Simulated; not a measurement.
# Magnetic state of Mn2SnS4 from several starts

A self-consistent run ends on one state, which hangs on the start. Several orders of Mn2SnS4 are therefore started and their energies compared.

Main program and level: unnamed code; LDA with U = 4 eV on Mn d; plane-wave spin-polarised DFT, collinear, default PAW files, self-consistent single point.

Most raw output is cut from this account.

## Step 1: Set-up

Symmetry: P2/m, No. 10, monoclinic system. The conventional cell has a = 6.191 Å, b = 3.634 Å, c = 6.794 Å, α = 90.00°, β = 106.69°, γ = 90.00°. Nearest to Mn lie 6 S at 2.46 to 2.54 Å. Mn has 6 S at 2.45 to 2.46 Å nearest. Nearest to Sn lie 6 S at 2.79 to 2.80 Å. Nearest to S lie 3 Mn at 2.45 to 2.46 Å and 1 Sn at 2.79 Å. Nearest to S lie 3 Mn at 2.46 to 2.54 Å and 2 Sn at 2.80 Å. Farther neighbours and most contacts between anions are not listed.

## Step 2: Order 1, typed as ferro ++

The density is converged from the given moments; the state reached depends on that start.

All moments start parallel, the simplest order.

Contents of input.yaml:

```yaml
crystal:
  lattice:
    - [6.190609, 0.0, 0.0]
    - [0.0, 3.633654, 0.0]
    - [-1.950851, 0.0, 6.507401]
  atoms:
    - { symbol: Mn, position: [0.5, 0.0, 0.5], spin: 4.5 }
    - { symbol: Mn, position: [0.0, 0.5, 0.5], spin: 4.5 }
    - { symbol: Sn, position: [0.0, 0.0, 0.0] }
    - { symbol: S, position: [0.225117, 0.0, 0.698687] }
    - { symbol: S, position: [0.258111, 0.5, 0.284522] }
    - { symbol: S, position: [0.774883, 0.0, 0.301313] }
    - { symbol: S, position: [0.741889, 0.5, 0.715478] }
magnetization:
  spin_polarized: true
kpoints:
  mp_grid: { grid: [4, 6, 4] }
hamiltonian:
  xc: lda
  hubbard:
    sites: [{ species: Mn, l: d, u_eff: 4.0 }]
    projectors: ortho-atomic
scf:
  occupations: { method: fermi_dirac, width: 0.1 }
checkpoint:
  write: ground.run
  compress: false
  write_wavefunctions: false
  write_every: 100000
```

On the command line:

```sh
$ dft run input.yaml --threads 4 --pin off --max-ram 8192MiB --backend cpu --events-out ev --progress --plain --runs-dir out
```

It took 11 s on 4 threads of Arm Neoverse V2, shared host; peak memory 0.83 GiB.

Site moment by atom:

```
atom  site moment (μB)
 Mn1              4.16
 Mn2              3.89
 Sn3             -0.01
  S4             -0.17
  S5             -0.09
  S6             -0.17
  S7             -0.09
```

The run ends ferromagnetic, with moments up to 4.16 μB.

## Step 3: Run 2 (antiferro +−)

Now an order with opposed moments, at the same cutoff and smearing.

To compare like with like, the orbital state of the lowest run so far is carried over.

Contents of input.yaml:

```yaml
crystal:
  lattice:
    - [6.190609, 0.0, 0.0]
    - [0.0, 3.633654, 0.0]
    - [-1.950851, 0.0, 6.507401]
  atoms:
    - { symbol: Mn, position: [0.5, 0.0, 0.5], spin: 4.5 }
    - { symbol: Mn, position: [0.0, 0.5, 0.5], spin: -4.5 }
    - { symbol: Sn, position: [0.0, 0.0, 0.0] }
    - { symbol: S, position: [0.225117, 0.0, 0.698687] }
    - { symbol: S, position: [0.258111, 0.5, 0.284522] }
    - { symbol: S, position: [0.774883, 0.0, 0.301313] }
    - { symbol: S, position: [0.741889, 0.5, 0.715478] }
magnetization:
  spin_polarized: true
kpoints:
  mp_grid: { grid: [4, 6, 4] }
hamiltonian:
  xc: lda
  hubbard:
    occupation_matrices:
      a0_more:
        matrix:
          - [0.9933, 0.0009, 0.0, 0.0014, 0.0]
          - [0.0009, 0.9647, 0.0, -0.0222, 0.0]
          - [0.0, 0.0, 0.9773, 0.0, 0.0148]
          - [0.0014, -0.0222, 0.0, 0.9759, 0.0]
          - [0.0, 0.0, 0.0148, 0.0, 0.9819]
      a0_less:
        matrix:
          - [0.0394, -0.0028, 0.0, -0.0058, 0.0]
          - [-0.0028, 0.1342, 0.0, 0.0702, 0.0]
          - [0.0, 0.0, 0.1166, 0.0, -0.058]
          - [-0.0058, 0.0702, 0.0, 0.0963, 0.0]
          - [0.0, 0.0, -0.058, 0.0, 0.0844]
      a1_more:
        matrix:
          - [0.9923, -0.0039, 0.0, -0.0026, 0.0]
          - [-0.0039, 0.9361, 0.0, -0.0415, 0.0]
          - [0.0, 0.0, 0.9175, 0.0, 0.0551]
          - [-0.0026, -0.0415, 0.0, 0.9634, 0.0]
          - [0.0, 0.0, 0.0551, 0.0, 0.9529]
      a1_less:
        matrix:
          - [0.0488, 0.0082, 0.0, 0.0054, 0.0]
          - [0.0082, 0.1656, 0.0, 0.0869, 0.0]
          - [0.0, 0.0, 0.1759, 0.0, -0.0914]
          - [0.0054, 0.0869, 0.0, 0.1109, 0.0]
          - [0.0, 0.0, -0.0914, 0.0, 0.1233]
    sites:
      - { site: 0, l: d, u_eff: 4.0, starting_ns: [{ spin: up, occupation_matrix: a0_more }, { spin: down, occupation_matrix: a0_less }] }
      - { site: 1, l: d, u_eff: 4.0, starting_ns: [{ spin: up, occupation_matrix: a1_less }, { spin: down, occupation_matrix: a1_more }] }
    projectors: ortho-atomic
scf:
  occupations: { method: fermi_dirac, width: 0.1 }
  lower_state_search: "off"
checkpoint:
  write: ground.run
  compress: false
  write_wavefunctions: false
  write_every: 100000
```

Elapsed: 13 s, on 4 threads; peak memory 0.83 GiB; 51 s of CPU time.

Site moment by atom:

| atom | site moment (μB) |
| --- | --- |
| Mn1 | 4.15 |
| Mn2 | -3.86 |
| Sn3 | -0.01 |
| S4 | 0.11 |
| S5 | 0.04 |
| S6 | 0.11 |
| S7 | 0.04 |

The run ends ferrimagnetic, with moments up to 4.15 μB, 23.5 meV an atom above the first run in free energy.

## Step 4: Order 3, typed as antiferro q=(1/2,0,0) +−+−

Wavevectors q are in fractions of the reciprocal vectors of the first cell as typed.

To compare like with like, the orbital state of the lowest run so far is carried over.

The cell is doubled to 14 atoms to hold this order.

Edit input.yaml of step 3 so:

```diff
@@ -2,3 +2,3 @@
   lattice:
-    - [6.190609, 0.0, 0.0]
+    - [12.381218, 0.0, 0.0]
     - [0.0, 3.633654, 0.0]
@@ -6,9 +6,16 @@
   atoms:
-    - { symbol: Mn, position: [0.5, 0.0, 0.5], spin: 4.5 }
-    - { symbol: Mn, position: [0.0, 0.5, 0.5], spin: -4.5 }
+    - { symbol: Mn, position: [0.25, 0.0, 0.5], spin: 4.5 }
+    - { symbol: Mn, position: [0.75, 0.0, 0.5], spin: -4.5 }
+    - { symbol: Mn, position: [0.0, 0.5, 0.5], spin: 4.5 }
+    - { symbol: Mn, position: [0.5, 0.5, 0.5], spin: -4.5 }
     - { symbol: Sn, position: [0.0, 0.0, 0.0] }
-    - { symbol: S, position: [0.225117, 0.0, 0.698687] }
-    - { symbol: S, position: [0.258111, 0.5, 0.284522] }
-    - { symbol: S, position: [0.774883, 0.0, 0.301313] }
-    - { symbol: S, position: [0.741889, 0.5, 0.715478] }
+    - { symbol: Sn, position: [0.5, 0.0, 0.0] }
+    - { symbol: S, position: [0.1125585, 0.0, 0.698687] }
+    - { symbol: S, position: [0.6125585, 0.0, 0.698687] }
+    - { symbol: S, position: [0.1290555, 0.5, 0.284522] }
+    - { symbol: S, position: [0.6290555, 0.5, 0.284522] }
+    - { symbol: S, position: [0.3874415, 0.0, 0.301313] }
+    - { symbol: S, position: [0.8874415, 0.0, 0.301313] }
+    - { symbol: S, position: [0.3709445, 0.5, 0.715478] }
+    - { symbol: S, position: [0.8709445, 0.5, 0.715478] }
 magnetization:
@@ -16,3 +23,3 @@
 kpoints:
-  mp_grid: { grid: [4, 6, 4] }
+  mp_grid: { grid: [2, 6, 4] }
 hamiltonian:
@@ -51,3 +58,5 @@
       - { site: 0, l: d, u_eff: 4.0, starting_ns: [{ spin: up, occupation_matrix: a0_more }, { spin: down, occupation_matrix: a0_less }] }
-      - { site: 1, l: d, u_eff: 4.0, starting_ns: [{ spin: up, occupation_matrix: a1_less }, { spin: down, occupation_matrix: a1_more }] }
+      - { site: 1, l: d, u_eff: 4.0, starting_ns: [{ spin: up, occupation_matrix: a0_less }, { spin: down, occupation_matrix: a0_more }] }
+      - { site: 2, l: d, u_eff: 4.0, starting_ns: [{ spin: up, occupation_matrix: a1_more }, { spin: down, occupation_matrix: a1_less }] }
+      - { site: 3, l: d, u_eff: 4.0, starting_ns: [{ spin: up, occupation_matrix: a1_less }, { spin: down, occupation_matrix: a1_more }] }
     projectors: ortho-atomic
```

Run time: 23 s. Hardware: 4 threads; peak memory 1.4 GiB.

Site moment by atom:

```
atom  site moment (μB)
 Mn1              4.15
 Mn2             -4.15
 Mn3              3.88
 Mn4             -3.88
 Sn5              0.00
 Sn6              0.00
  S7             -0.14
  S8              0.14
  S9             -0.06
 S10              0.06
 S11              0.12
 S12             -0.12
 S13              0.05
 S14             -0.05
```

The run ends antiferromagnetic, with moments up to 4.15 μB, 22.8 meV an atom above the first run in free energy.

## Step 5: Run 4 (antiferro q=(0,1/2,0) +−+−)

A self-consistent run from these starting moments shows which magnetic state they lead to.

To compare like with like, the orbital state of the lowest run so far is carried over.

The cell is doubled to 14 atoms to hold this order.

This run holds the same structure in another cell (a 12.381 → 6.191 Å, b 3.634 → 7.267 Å).

input.yaml, the sections that differ from step 4:

```yaml
crystal:
  lattice:
    - [6.190609, 0.0, 0.0]
    - [0.0, 7.267308, 0.0]
    - [-1.950851, 0.0, 6.507401]
  atoms:
    - { symbol: Mn, position: [0.5, 0.0, 0.5], spin: 4.5 }
    - { symbol: Mn, position: [0.5, 0.5, 0.5], spin: -4.5 }
    - { symbol: Mn, position: [0.0, 0.25, 0.5], spin: 4.5 }
    - { symbol: Mn, position: [0.0, 0.75, 0.5], spin: -4.5 }
    - { symbol: Sn, position: [0.0, 0.0, 0.0] }
    - { symbol: Sn, position: [0.0, 0.5, 0.0] }
    - { symbol: S, position: [0.225117, 0.0, 0.698687] }
    - { symbol: S, position: [0.225117, 0.5, 0.698687] }
    - { symbol: S, position: [0.258111, 0.25, 0.284522] }
    - { symbol: S, position: [0.258111, 0.75, 0.284522] }
    - { symbol: S, position: [0.774883, 0.0, 0.301313] }
    - { symbol: S, position: [0.774883, 0.5, 0.301313] }
    - { symbol: S, position: [0.741889, 0.25, 0.715478] }
    - { symbol: S, position: [0.741889, 0.75, 0.715478] }
kpoints:
  mp_grid: { grid: [4, 3, 4] }
# magnetization, hamiltonian, scf, checkpoint: as in step 4
```

It took 19 s on 4 threads; peak memory 1.3 GiB; 75 s of CPU time.

The run ends antiferromagnetic, with moments up to 4.15 μB, 25.8 meV an atom above the first run in free energy.

## Step 6: Run 5 (antiferro q=(1/2,1/2,0) +−+−)

To compare like with like, the orbital state of the lowest run so far is carried over.

The cell is doubled to 14 atoms to hold this order.

This run holds the same structure in another cell (a 6.191 → 12.381 Å, b 7.267 → 7.178 Å, α 90.0 → 104.3°, γ 90.0 → 30.4°).

input.yaml, the sections that differ from step 5:

```yaml
crystal:
  lattice:
    - [12.381218, 0.0, 0.0]
    - [6.190609, 3.633654, 0.0]
    - [-1.950851, 0.0, 6.507401]
  atoms:
    - { symbol: Mn, position: [0.25, 0.0, 0.5], spin: 4.5 }
    - { symbol: Mn, position: [0.75, 0.0, 0.5], spin: -4.5 }
    - { symbol: Mn, position: [0.75, 0.5, 0.5], spin: 4.5 }
    - { symbol: Mn, position: [0.25, 0.5, 0.5], spin: -4.5 }
    - { symbol: Sn, position: [0.0, 0.0, 0.0] }
    - { symbol: Sn, position: [0.5, 0.0, 0.0] }
    - { symbol: S, position: [0.1125585, 0.0, 0.698687] }
    - { symbol: S, position: [0.6125585, 0.0, 0.698687] }
    - { symbol: S, position: [0.8790555, 0.5, 0.284522] }
    - { symbol: S, position: [0.3790555, 0.5, 0.284522] }
    - { symbol: S, position: [0.3874415, 0.0, 0.301313] }
    - { symbol: S, position: [0.8874415, 0.0, 0.301313] }
    - { symbol: S, position: [0.1209445, 0.5, 0.715478] }
    - { symbol: S, position: [0.6209445, 0.5, 0.715478] }
kpoints:
  mp_grid: { grid: [4, 6, 4] }
# magnetization, hamiltonian, scf, checkpoint: as in step 5
```

Elapsed: 40 s, on 4 threads; peak memory 2.5 GiB; 2.6 min of CPU time.

The run ends antiferromagnetic, with moments up to 4.17 μB, 23.5 meV an atom above the first run in free energy.

## Step 7: The states side by side

Lowest of the starts tried; no proof of the ground state. Ranking, by row:

```
                 typed order        final state  order kept  energy over the lowest (meV an atom)  energy (meV a magnetic atom)  largest moment (μB)  net moment (μB a cell)  atoms
                    ferro ++      ferromagnetic         yes                                     0                             0                4.157                   8.145      7
  antiferro q=(1/2,0,0) +-+-  antiferromagnetic         yes                                 22.77                         79.69                4.155                       0     14
antiferro q=(1/2,1/2,0) +-+-  antiferromagnetic         yes                                 23.46                         82.11                4.167                       0     14
                antiferro +-      ferrimagnetic         yes                                 23.47                         82.16                4.154                   0.773      7
  antiferro q=(0,1/2,0) +-+-  antiferromagnetic         yes                                 25.85                         90.47                4.146                       0     14
```

## Step 8: Do the couplings give these energies?

Couplings from a run on the lowest state (constrained moments), for some of the shells:

```
 pair  distance (Å)  mean J (meV)  range within the shell (meV)
Mn–Mn          3.59          5.81                             0
Mn–Mn          3.63          3.78                           2.2
Mn–Mn          6.19         0.824                          0.61
Mn–Mn          6.27         0.704                             0
Mn–Mn          6.79         0.929                         0.080
Mn–Mn          6.85         0.779                             0
Mn–Mn          7.18          1.88                           5.7
Mn–Mn          7.27          1.92                           2.4
Mn–Mn          7.70          1.52                         0.054
Mn–Mn          7.77         0.730                          0.73
Mn–Mn          8.43         0.943                             0
Mn–Mn          8.57         0.842                             0
Mn–Mn          8.57         0.538                          0.87
Mn–Mn         10.42         0.546                           1.0
Mn–Mn         10.64         0.428                          0.83
```

With E = −Σ J e·e over ordered pairs, summed pair by pair out to 11.04 Å, the orders cost (meV a magnetic atom):

```csv
typed order,self-consistent,from the couplings
ferro ++,0.0,0.0
"antiferro q=(1/2,0,0) +-+-",79.7,67.3
"antiferro q=(1/2,1/2,0) +-+-",82.1,73.6
antiferro +-,82.2,72.4
"antiferro q=(0,1/2,0) +-+-",90.5,82.3
```

## Step 9: Summary of results

```
lowest state found                : ferromagnetic (typed ferro ++)
largest site moment in that state : 4.16 μB
net moment a cell in that state   : 8.15 μB
next state                        : antiferromagnetic, 79.7 meV a magnetic atom higher
```

Of the runs that finished, the ferromagnetic state from the start «ferro ++» lies lowest, with moments up to 4.16 μB, 80 meV a magnetic atom below the next, an antiferromagnetic state. The moments on Mn change by no more than 1 % between the orders, so they keep their size. The couplings rank the orders otherwise than the self-consistent runs; why was not tested.

Caveats: The k meshes of the cells are not all equivalent, which blurs small differences. Only free energies at a smearing of 0.1 eV are compared; with states at the Fermi level the differences shift at zero width. Only the starts of this study were tried; further patterns, canted and longer-period orders are not in the ranking. The cell is a computed entry of a database, at its computed volume; whether it is the phase that this substance takes at low temperature was not checked, so the results belong to this structure alone. This state has no gap, for one spin at least. Whether the real crystal is a metal was not checked: correlation or a distortion that this level or cell lacks can open a gap in such compounds, and a U can create order in a metal.

[Logs and program files are shortened in this print: banners, set-up blocks, solver, clock and traceback lines can be left out without a mark of their own.]

[Logs are printed without paths, hosts, clocks, repeated set-up lines and the standing remarks that a program may print on its own settings, such as how far it seeks lower states.]

[Hosts, paths, dates, database ids (printed as entryN), source tags and the programs' standing remarks are cut or masked in the printed files.]

[Where a cell is said to come from a database of computed structures, the database is the Materials Project.]
